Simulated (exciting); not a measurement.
Two BSE runs for the Zn K edge of ZnSe (Stilleite), space group F-43m. Run A: exciting, all-electron LAPW+lo, PBE, exchange and screened direct term (singlet BSE), 5×5×5 shifted k points, 18 conduction bands, |G+q| up to 3 bohr⁻¹, full RPA screening with nempty = 40, Lorentzian half width 0.83 eV. Run B has a fault in its input.

Energy from the Kohn–Sham onset, core level to the lowest empty state found on the meshes used; one zero for both, scaled to A's maximum:

| E (eV) | A | B |
| --- | --- | --- |
| -7.0 | 0.02 | 0.00 |
| -6.5 | 0.02 | 0.00 |
| -6.0 | 0.02 | 0.00 |
| -5.5 | 0.03 | 0.00 |
| -5.0 | 0.03 | 0.00 |
| -4.5 | 0.03 | 0.00 |
| -4.0 | 0.04 | 0.00 |
| -3.5 | 0.04 | 0.00 |
| -3.0 | 0.05 | 0.01 |
| -2.5 | 0.06 | 0.01 |
| -2.0 | 0.07 | 0.01 |
| -1.5 | 0.08 | 0.01 |
| -1.0 | 0.11 | 0.02 |
| -0.5 | 0.14 | 0.02 |
| 0.0 | 0.21 | 0.04 |
| 0.5 | 0.32 | 0.06 |
| 1.0 | 0.51 | 0.10 |
| 1.5 | 0.69 | 0.15 |
| 2.0 | 0.75 | 0.15 |
| 2.5 | 0.76 | 0.12 |
| 3.0 | 0.84 | 0.08 |
| 3.5 | 0.96 | 0.05 |
| 4.0 | 1.00 | 0.03 |
| 4.5 | 0.94 | 0.02 |
| 5.0 | 0.85 | 0.01 |
| 5.5 | 0.74 | 0.01 |
| 6.0 | 0.65 | 0.01 |
| 6.5 | 0.61 | 0.01 |
| 7.0 | 0.59 | 0.01 |
| 7.5 | 0.58 | 0.00 |
| 8.0 | 0.58 | 0.00 |
| 8.5 | 0.58 | 0.00 |
| 9.0 | 0.56 | 0.00 |
| 9.5 | 0.54 | 0.00 |
| 10.0 | 0.54 | 0.00 |
| 10.5 | 0.59 | 0.00 |
| 11.0 | 0.65 | 0.00 |
| 11.5 | 0.71 | 0.00 |
| 12.0 | 0.74 | 0.00 |
| 12.5 | 0.70 | 0.00 |
| 13.0 | 0.62 | 0.00 |
| 13.5 | 0.54 | 0.00 |
| 14.0 | 0.49 | 0.00 |
| 14.5 | 0.45 | 0.00 |
| 15.0 | 0.44 | 0.00 |
| 15.5 | 0.44 | 0.00 |
| 16.0 | 0.46 | 0.00 |
| 16.5 | 0.47 | 0.00 |
| 17.0 | 0.47 | 0.00 |
| 17.5 | 0.45 | 0.00 |
| 18.0 | 0.43 | 0.00 |
| 18.5 | 0.42 | 0.00 |
| 19.0 | 0.40 | 0.00 |
| 19.5 | 0.38 | 0.00 |
| 20.0 | 0.37 | 0.00 |

Question: What most likely went wrong in run B?

Far too few conduction bands in the BSE (conduction bands from 18 to 1). The spectrum differs from run A by 96 % r.m.s. The highest maximum lies at 1.8 eV (0.16), against 3.9 eV (1.00). The first bright state moves from 1.08 to 0.94 eV. Transitions to the missing bands are absent and can't mix into the lines that are left. Other settings could leave a like mark; this is the change that was made.

Measured cost of this study's runs, whether or not they are used above (exciting, PBE, LAPW, ZnSe, 2 atoms), all on 2 MPI ranks of Arm Neoverse V2, shared host:

| run | k-mesh | empty bands | runs | wall time |
| --- | --- | --- | --- | --- |
| SCF | 4×4×4 | – | 2 | 14 to 15 s each |
| core-level BSE | 5×5×5 | 18 | 1 | 27 min |
| core-level BSE, from stored matrix elements (altered settings) | 5×5×5 | 1 | 1 | 3.6 min |

Each time is that of one step. Some steps read the files of earlier runs, which need not all be listed here.

[Hosts, paths, dates, database ids (printed as entryN), source tags and the programs' standing remarks are cut or masked in the printed files.]
